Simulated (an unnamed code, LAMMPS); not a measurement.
# A ladder of settings on glassy 29Li2O-71TiO2 (mol %) (114 atoms)

Aim: see how far forces, energy, pressure and gap of glassy 29Li2O-71TiO2 (mol %) (114 atoms) move when the settings change, and what each change costs. A setting counts as converged where the r.m.s. difference of forces stays under 1 % of the r.m.s. force.

Program: the unnamed code. Level of theory: Kohn-Sham DFT, PBE, PAW (set soft_2), plane waves. Results are calculated unless marked as measured.

## 1. The structure

The cell holds 114 atoms: 22 Li, 27 Ti and 65 O. Its edges and angles: a = 10.832 Å, b = 10.832 Å, c = 10.832 Å, α = 90.0°, β = 90.0°, γ = 90.0°. 114 atoms (22 Li, 27 Ti, 65 O) placed at random at 3.39 g/cm³, melted at 4000 K for 10 ps at fixed volume with the Morse and Coulomb pair potential with partial charges (Pedone, Malavasi, Menziani, Cormack and Segre, J. Phys. Chem. B 110, 11780 (2006)). Quenched from 4000 K to 300 K at 30 K/ps and fixed volume, held 10 ps at zero pressure.

Before any run, some limits are plain. The quench rate of 30 K/ps far exceeds what a furnace or splat quench reaches, so expect more defects and frozen-in strain than in a real sample. The network of bonds at the start is that of the classical potential that made the cell, and needn't be the one that DFT or experiment would give. Only the Γ point is sampled, in a cell whose shortest periodic width is 11 Å.

## 2. The classical run that made the cell

A classical potential makes the cell.

This step: classical MD, Morse and Coulomb pair potential with partial charges (Pedone, Malavasi, Menziani, Cormack and Segre, J. Phys. Chem. B 110, 11780 (2006)) (LAMMPS 22 Jul 2025 - Update 4).

Contents of in.lmp:

```
# melt-quench of Li22Ti27O65
units metal
atom_style charge
boundary p p p
region box block 0 10.6815 0 10.6815 0 10.6815
create_box 3 box
mass 1 6.9400   # Li
mass 2 47.8670   # Ti
mass 3 15.9990   # O
create_atoms 1 random 22 131516 NULL overlap 1.5 maxtry 2000
create_atoms 2 random 27 131523 NULL overlap 1.5 maxtry 2000
create_atoms 3 random 65 131530 NULL overlap 1.5 maxtry 2000
pair_style hybrid/overlay pedone 5.5 coul/long 8.0
pair_coeff * * coul/long
pair_coeff 1 3 pedone 0.001114 3.429506 2.681360 1   # Li-O
pair_coeff 2 3 pedone 0.024235 2.254703 2.708943 1   # Ti-O
pair_coeff 3 3 pedone 0.042395 1.379316 3.618701 22   # O-O
set type 1 charge 0.6
set type 2 charge 2.4
set type 3 charge -1.2
kspace_style pppm 1.0e-4
neigh_modify delay 0 every 1 check yes
thermo_style custom step time temp pe press density
thermo_modify norm yes
timestep 0.002
thermo 100
min_style cg
minimize 1e-4 1e-4 200 2000
reset_timestep 0
velocity all create 4000 131517 mom yes dist gaussian
fix lim all nve/limit 0.05
fix lan all langevin 4000 4000 0.2 131518 zero yes
thermo 500
run 1000 post no
# [... 7 lines left out ...]
fix md all nvt temp 4000 300 0.2
run 61667 post no
unfix md
thermo 1666
fix md all npt temp 300 300 0.2 iso 0 0 2
run 5000 post no
unfix md
write_dump all custom glass.dump id type xs ys zs modify sort id
```

Run with:

```console
$ lmp -in in.lmp -log none -nocite
```

Numbers of over 12 decimals in the logs are rounded to 6 here.

Log:

```text
LAMMPS (22 Jul 2025 - Update 4)
Created orthogonal box = (0 0 0) to (10.6815 10.6815 10.6815)
Created 22 atoms
Created 27 atoms
Created 65 atoms
PPPM initialization ...
  G vector (1/distance) = 0.38428604
  grid = 12 12 12
  estimated relative force accuracy = 5.4190969e-05
   Step          Time           Temp          PotEng         Press         Density
         0   0              0             -2.3369289      1117751.9      3.3859685
        85   0.17           0             -12.137651      73552.248      3.3859685
Loop on 1 MPI rank(s) for 85 steps with 114 atoms
Minimization stats:
  Stopping criterion = energy tolerance
[... 17 lines left out ...]
[... 1 line left out ...]
Loop on 1 MPI rank(s) for 5000 steps with 114 atoms
   Step          Time           Temp          PotEng         Press         Density
[... 12 lines left out ...]
Loop on 1 MPI rank(s) for 61667 steps with 114 atoms
   Step          Time           Temp          PotEng         Press         Density
[... 1 line left out ...]
     68306   136.612        312.65603     -12.215172      15182.314      3.2414307
     69972   139.944        353.54508     -12.210393      6205.0932      3.2369746
     71638   143.276        303.41031     -12.212069     -5819.9866      3.2363363
     72667   145.334        314.70921     -12.213092      2464.5021      3.2464816
Loop on 1 MPI rank(s) for 5000 steps with 114 atoms
```

## 3. Plane-wave single point

The first run fixes the reference, at a cutoff of 420 eV.

Contents of input.yaml:

```yaml
crystal:
  lattice:
    - [10.83234, 0.0, 0.0]
    - [0.0, 10.83234, 0.0]
    - [0.0, 0.0, 10.83234]
  atoms:
    - { symbol: Li, position: [0.8088, 0.04604, 0.01252] }
    - { symbol: Li, position: [0.99381, 0.80368, 0.60942] }
    - { symbol: Li, position: [0.15526, 0.03744, 0.6386] }
    - { symbol: Li, position: [0.47703, 0.64126, 0.19726] }
    - { symbol: Li, position: [0.72963, 0.57101, 0.37953] }
    - { symbol: Li, position: [0.67108, 0.93647, 0.81492] }
    - { symbol: Li, position: [0.02817, 0.59082, 0.14454] }
    - { symbol: Li, position: [0.28788, 0.23791, 0.07901] }
    - { symbol: Li, position: [0.64073, 0.12487, 0.40923] }
    - { symbol: Li, position: [0.61716, 0.16386, 0.1531] }
    - { symbol: Li, position: [0.34864, 0.26484, 0.80409] }
    - { symbol: Li, position: [0.83264, 0.29509, 0.78385] }
    - { symbol: Li, position: [0.50078, 0.85088, 0.3064] }
    - { symbol: Li, position: [0.46318, 0.15083, 0.99642] }
    - { symbol: Li, position: [0.23795, 0.74949, 0.19158] }
    - { symbol: Li, position: [0.63566, 0.96724, 0.15814] }
    - { symbol: Li, position: [0.37958, 0.55211, 0.71573] }
    - { symbol: Li, position: [0.13984, 0.94223, 0.24746] }
    - { symbol: Li, position: [0.36284, 0.82352, 0.72833] }
    - { symbol: Li, position: [0.83554, 0.00928, 0.27028] }
    - { symbol: Li, position: [0.53634, 0.4144, 0.72886] }
    - { symbol: Li, position: [0.16729, 0.17757, 0.39621] }
    - { symbol: Ti, position: [0.43125, 0.06433, 0.61479] }
    - { symbol: Ti, position: [0.92243, 0.06804, 0.48831] }
    - { symbol: Ti, position: [0.29547, 0.54418, 0.03316] }
    - { symbol: Ti, position: [0.49093, 0.61234, 0.47741] }
    - { symbol: Ti, position: [0.63249, 0.17485, 0.82377] }
    - { symbol: Ti, position: [0.14912, 0.67567, 0.78882] }
    - { symbol: Ti, position: [0.23044, 0.99289, 0.94822] }
    - { symbol: Ti, position: [0.07063, 0.32609, 0.62388] }
    - { symbol: Ti, position: [0.67307, 0.86678, 0.52411] }
    - { symbol: Ti, position: [0.45381, 0.8234, 0.01595] }
    - { symbol: Ti, position: [0.62221, 0.69129, 0.77499] }
    - { symbol: Ti, position: [0.35548, 0.3171, 0.49396] }
    - { symbol: Ti, position: [0.85345, 0.52875, 0.954] }
    - { symbol: Ti, position: [0.9513, 0.04031, 0.79372] }
    - { symbol: Ti, position: [0.86112, 0.58037, 0.63801] }
    - { symbol: Ti, position: [0.50189, 0.387, 0.24314] }
    - { symbol: Ti, position: [0.80939, 0.35664, 0.21352] }
    - { symbol: Ti, position: [0.37817, 0.07494, 0.26087] }
    - { symbol: Ti, position: [0.7384, 0.73485, 0.12747] }
    - { symbol: Ti, position: [0.04385, 0.16543, 0.18782] }
    - { symbol: Ti, position: [0.10073, 0.32056, 0.91139] }
    - { symbol: Ti, position: [0.99157, 0.82668, 0.03417] }
    - { symbol: Ti, position: [0.15988, 0.44766, 0.31548] }
    - { symbol: Ti, position: [0.59326, 0.44147, 0.97119] }
    - { symbol: Ti, position: [0.24738, 0.8148, 0.4873] }
    - { symbol: Ti, position: [0.96646, 0.71581, 0.36027] }
    - { symbol: Ti, position: [0.71304, 0.34464, 0.51222] }
    - { symbol: O, position: [0.10248, 0.74536, 0.93457] }
    - { symbol: O, position: [0.44902, 0.22978, 0.16616] }
    - { symbol: O, position: [0.99302, 0.20981, 0.78951] }
    - { symbol: O, position: [0.04076, 0.76808, 0.19974] }
    - { symbol: O, position: [0.28696, 0.14789, 0.92661] }
    - { symbol: O, position: [0.57232, 0.30208, 0.41805] }
    - { symbol: O, position: [0.58158, 0.78187, 0.14801] }
    - { symbol: O, position: [0.2231, 0.39346, 0.99297] }
    - { symbol: O, position: [0.06294, 0.21729, 0.03258] }
    - { symbol: O, position: [0.05234, 0.18207, 0.55069] }
    - { symbol: O, position: [0.90779, 0.93204, 0.91141] }
    - { symbol: O, position: [0.58356, 0.75461, 0.44367] }
    - { symbol: O, position: [0.29855, 0.91522, 0.3435] }
    - { symbol: O, position: [0.008, 0.64862, 0.7135] }
    - { symbol: O, position: [0.42971, 0.46614, 0.55293] }
    - { symbol: O, position: [0.18792, 0.3748, 0.4976] }
    - { symbol: O, position: [0.785, 0.60148, 0.7965] }
    - { symbol: O, position: [0.39312, 0.973, 0.10214] }
    - { symbol: O, position: [0.88582, 0.69302, 0.02031] }
    - { symbol: O, position: [0.64846, 0.35752, 0.16398] }
    - { symbol: O, position: [0.30896, 0.94833, 0.59029] }
    - { symbol: O, position: [0.94976, 0.97798, 0.63627] }
    - { symbol: O, position: [0.79885, 0.9465, 0.43485] }
    - { symbol: O, position: [0.80962, 0.69242, 0.27522] }
    - { symbol: O, position: [0.34038, 0.87926, 0.89427] }
    - { symbol: O, position: [0.54224, 0.02971, 0.29192] }
    - { symbol: O, position: [0.09875, 0.96552, 0.05799] }
    - { symbol: O, position: [0.00629, 0.0651, 0.33143] }
    - { symbol: O, position: [0.55604, 0.98869, 0.54408] }
    [... 30 atom lines left out ...]
    - { symbol: O, position: [0.93376, 0.41907, 0.62141] }
    - { symbol: O, position: [0.12964, 0.99593, 0.80352] }
    - { symbol: O, position: [0.75451, 0.38136, 0.92307] }
    - { symbol: O, position: [0.8856, 0.46487, 0.12611] }
    - { symbol: O, position: [0.0677, 0.31543, 0.27888] }
    - { symbol: O, position: [0.58106, 0.79674, 0.89685] }
kpoints:
  mp_grid: { grid: [1, 1, 1] }
hamiltonian:
  xc: pbe
scf:
  occupations: { method: fixed }
output:
  forces: true
  stress: true
  populations: true
  dos:
    method: { smearing: { sigma: 0.15 } }
    de: 0.1
    projected: { site_lists: { Li: [Li], O: [O], Ti: [Ti] } }
  eigenvalues: true
  write_density: true
  write_potential: true
  volumetric_format: npy
  elf: true
```

Run with:

```console
$ dft run input.yaml --threads 8 --pin off --max-ram 15872MiB --backend cpu --events-out ev --progress --plain --runs-dir out
```

Log:

```text
Engine: dft, x86_64-unknown-linux-gnu
Pseudopotentials: kind: paw
Pseudopotential: Li, paw, valence charge 3, recommended cutoff 420 eV (normal), Li.paw
Pseudopotential: Ti, paw, valence charge 12, recommended cutoff 420 eV (normal), Ti.paw
Pseudopotential: O, paw, valence charge 6, recommended cutoff 420 eV (normal), O.paw
[... 5 lines on functional and potentials left out ...]
Crystal: 114 atoms, lattice volume = 1271.062 Å³
Basis set: ecut = 420 eV, 24837 PW (Γ), exchange–correlation on 150×150×150 points (8 copies of the dense FFT grid, shifted against one another)
Bands: 504, of which v1, the nominal top of the filled ones, is band 390 counted from 1 (389 counted from 0)
Symmetry: 1 space group operations
Space group: P1 (ITA 1), of the structure as read, at distance tolerance 1.1e-4 Å
k-points: 1
[... 7 lines on functional and potentials left out ...]
Initial density: superposition of atomic densities (neutral atoms: chi_scale 0, normalization atom), corrected by the library's trained network
Initial wavefunctions: pseudopotential atomic-orbital guess
Functional: x = pbe(κ = 0.804, μ = 0.219515), c = pbe(β = 0.066725)
SCF iter   1: F=—  HF=-109019.203702 eV  |F-HF|=—  |Δ(HF+E_count)|=         —  Δρ=4.25e-3  dr2=2.70e-1  ethr=1.77e-3  ⟨swp⟩=4.0  Hψ=1632  notcnv=0  defer=103
preconditioner: auto → Resta (q_TF=auto, 2.515 Å⁻¹)  ε∞=6.5  [insulator: Δε(μ)=2.311 eV  Ē_g=10.108 eV  n_scr=340 (ndim 8)  ℏωp=23.8 eV  f_vac=0.067  ε∞_Penn≈6.5]
SCF iter   2: F=—  HF=-109019.171170 eV  |F-HF|=—  |Δ(HF+E_count)|=   3.25e-2  Δρ=2.21e-3  dr2=5.83e-2  ethr=3.46e-5  ⟨swp⟩=2.0  Hψ=612  notcnv=0  defer=112
SCF iter   3: F=—  HF=-109019.169389 eV  |F-HF|=—  |Δ(HF+E_count)|=   1.78e-3  Δρ=1.14e-3  dr2=2.37e-2  ethr=7.47e-6  ⟨swp⟩=3.0  Hψ=602  notcnv=0  defer=112
SCF iter   4: F=—  HF=-109019.167583 eV  |F-HF|=—  |Δ(HF+E_count)|=   1.81e-3  Δρ=4.45e-4  dr2=4.32e-3  ethr=3.04e-6  ⟨swp⟩=2.0  Hψ=603  notcnv=0  defer=112
SCF iter   5: F=—  HF=-109019.167115 eV  |F-HF|=—  |Δ(HF+E_count)|=   4.68e-4  Δρ=2.45e-4  dr2=9.14e-4  ethr=5.54e-7  ⟨swp⟩=2.0  Hψ=603  notcnv=0  defer=112
SCF iter   6: F=—  HF=-109019.167157 eV  |F-HF|=—  |Δ(HF+E_count)|=   4.16e-5  Δρ=1.34e-4  dr2=2.35e-4  ethr=1.17e-7  ⟨swp⟩=2.0  Hψ=613  notcnv=0  defer=106
SCF iter   7: F=—  HF=-109019.167176 eV  |F-HF|=—  |Δ(HF+E_count)|=   1.97e-5  Δρ=5.10e-5  dr2=3.58e-5  ethr=3.01e-8  ⟨swp⟩=2.0  Hψ=618  notcnv=0  defer=104
SCF iter   8: F=—  HF=-109019.164820 eV  |F-HF|=—  |Δ(HF+E_count)|=   2.36e-3  Δρ=2.61e-5  dr2=9.61e-6  ethr=4.60e-9  ⟨swp⟩=2.0  Hψ=867  notcnv=0  defer=106
SCF iter   9: F=—  HF=-109019.164823 eV  |F-HF|=—  |Δ(HF+E_count)|=   3.39e-6  Δρ=1.27e-5  dr2=2.51e-6  ethr=1.23e-9  ⟨swp⟩=2.0  Hψ=713  notcnv=0  defer=106
SCF iter  10: F=—  HF=-109019.164824 eV  |F-HF|=—  |Δ(HF+E_count)|=   5.37e-7  Δρ=5.03e-6  dr2=4.34e-7  ethr=3.21e-10  ⟨swp⟩=2.0  Hψ=713  notcnv=0  defer=106
SCF iter  11: F=—  HF=-109019.164824 eV  |F-HF|=—  |Δ(HF+E_count)|=   1.54e-7  Δρ=2.90e-6  dr2=1.27e-7  ethr=1.28e-11  ⟨swp⟩=15.0  Hψ=3459  notcnv=0
SCF iter  12: F=-109019.164824 eV  HF=-109019.164824 eV  |F-HF|=1.96e-9  |Δ(HF+E_count)|=   3.88e-8  Δρ=1.54e-6  dr2=3.91e-8  ethr=1.28e-11  ⟨swp⟩=7.0  Hψ=2472  notcnv=0
SCF 1 converged in 12 iterations: F = -109019.164824 eV  dr2 = 3.91e-8
  greatest PAW one-centre occupation: 1.000 electrons in one spin orbital (limit 2), on the Li atom at site 3 (counted from 0), in its partial waves of l = 0
SCF converged after 12 iterations
Free energy (F): -109019.164824 eV
Harris-Foulkes:  -109019.164824 eV  (|F-HF|=1.96e-9)
Internal energy: -109019.164824 eV  (E = F + TS)
E sigma→0 (E₀):  -109019.164824 eV
Fermi energy:    6.286212 eV
--- Per-component energies (eV) ---
  E_band       = -8606.698387
  E_kinetic    = 19280.842486
  E_local      = -59430.843175  (includes V_loc(G=0)·N_el)
  E_nonlocal   = 2476.312266
  E_hartree    = 22984.911687
  E_xc         = -7712.263899
  E_vxc        = -9778.411269  (∫ρ·V_xc dr)
  E_paw        = -38966.785572  (= ΣΔE_a)
  E_vpaw       = -7124.579106  (= ΣTr[D̂ρ^β])
  E_aug_tail   = 0.162849  (compensation charges beyond the density's cutoff)
  E_ewald      = -47651.501467
  E_smearing   = -0.000000  (= −TS)
  E_closure    = -0.000000  (closes the sum)
  Σ components = -109019.164824   (vs F -109019.164824, Δ=0.00e0)
--- Forces (eV/Å), atoms counted from 1 ---
  atom   1  Li    -0.19463079    -0.20754191    -0.04739661
  atom   2  Li    -0.15784026    -0.03955816    -0.06029234
  atom   3  Li    -0.21979815     0.04306279     0.27070424
  atom   4  Li     0.51685320    -0.36746134    -0.36286796
  atom   5  Li     0.11648910     0.05399035     0.13236753
  atom   6  Li     0.29842794     0.19907948     0.03328809
  atom   7  Li    -0.37855152    -0.11789620     0.00430534
  atom   8  Li    -0.35214196     0.34895582     0.25761860
  atom   9  Li    -0.40222665    -0.17112792     0.36654102
  atom  10  Li    -0.27742779     0.98497186    -0.20262037
  atom  11  Li    -0.29428396    -0.24370071     0.26893103
  atom  12  Li     0.42455136     0.06339927    -0.37154441
  atom  13  Li    -0.09902181     0.49786636     0.35145540
  atom  14  Li     0.02549588    -0.30696102     0.05963656
[...]
atom 113  O      0.11058777    -0.20547430    -0.47033763
  atom 114  O     -0.06752494     0.76222870     0.15632035
  max |Σ_I F_I| component: 3.62e-5 eV/Å
--- Stress (GPa, compression-positive) ---
        3.004346       1.313333      -1.612843
        1.313334       3.815522       0.707042
       -1.612843       0.707041       2.496509
  P = ⅓ Tr σ = 3.1055 GPa (31.055 kbar)
--- Band table (eV) ---
  k-point 0: bands = ["-50.7839", "-50.7401", "-50.7176", "-50.6322", [... 488 levels ...], "11.6701", "11.7231", "11.7637", "11.7913", "11.8159", "11.8964", "11.9580", "11.9876", "12.0280", "12.0605", "12.1021", "12.1532"]
--- Löwdin populations: 114 sites ---
  site symbol       q [e]
     0     Li      2.2632
     1     Li      2.2798
     2     Li      2.2767
[...]
113      O      6.6949
  spilling = 0.004643 (of n_electrons = 780.000000)
```

Run time: 11 s. Hardware: 8 threads of Intel Xeon 6975P-C (Granite Rapids), shared host; peak memory 2.1 GiB.

Read from the output:

| Quantity | Value |
| --- | --- |
| free energy | -109019.1648 eV |
| free energy per atom | -956.3085 eV/atom |
| SCF cycles | 12 |
| pressure | 3.105 GPa |
| r.m.s. force component | 0.818 eV/Å |
| longest force | 3.043 eV/Å |
| Fermi energy | 6.286 eV |
| gap (highest filled to lowest empty level) | 2.177 eV |
| spilling of the projection | 0.004643 |

The r.m.s. force component of 0.82 eV/Å and the pressure of 3.1 GPa set the scale for the differences below.

[end of part 1 of 4]

[Logs are printed without paths, hosts, clocks, repeated set-up lines and the standing remarks that a program may print on its own settings, such as how far it seeks lower states.]

[Hosts, paths, dates, database ids (printed as entryN), source tags and the programs' standing remarks are cut or masked in the printed files.]
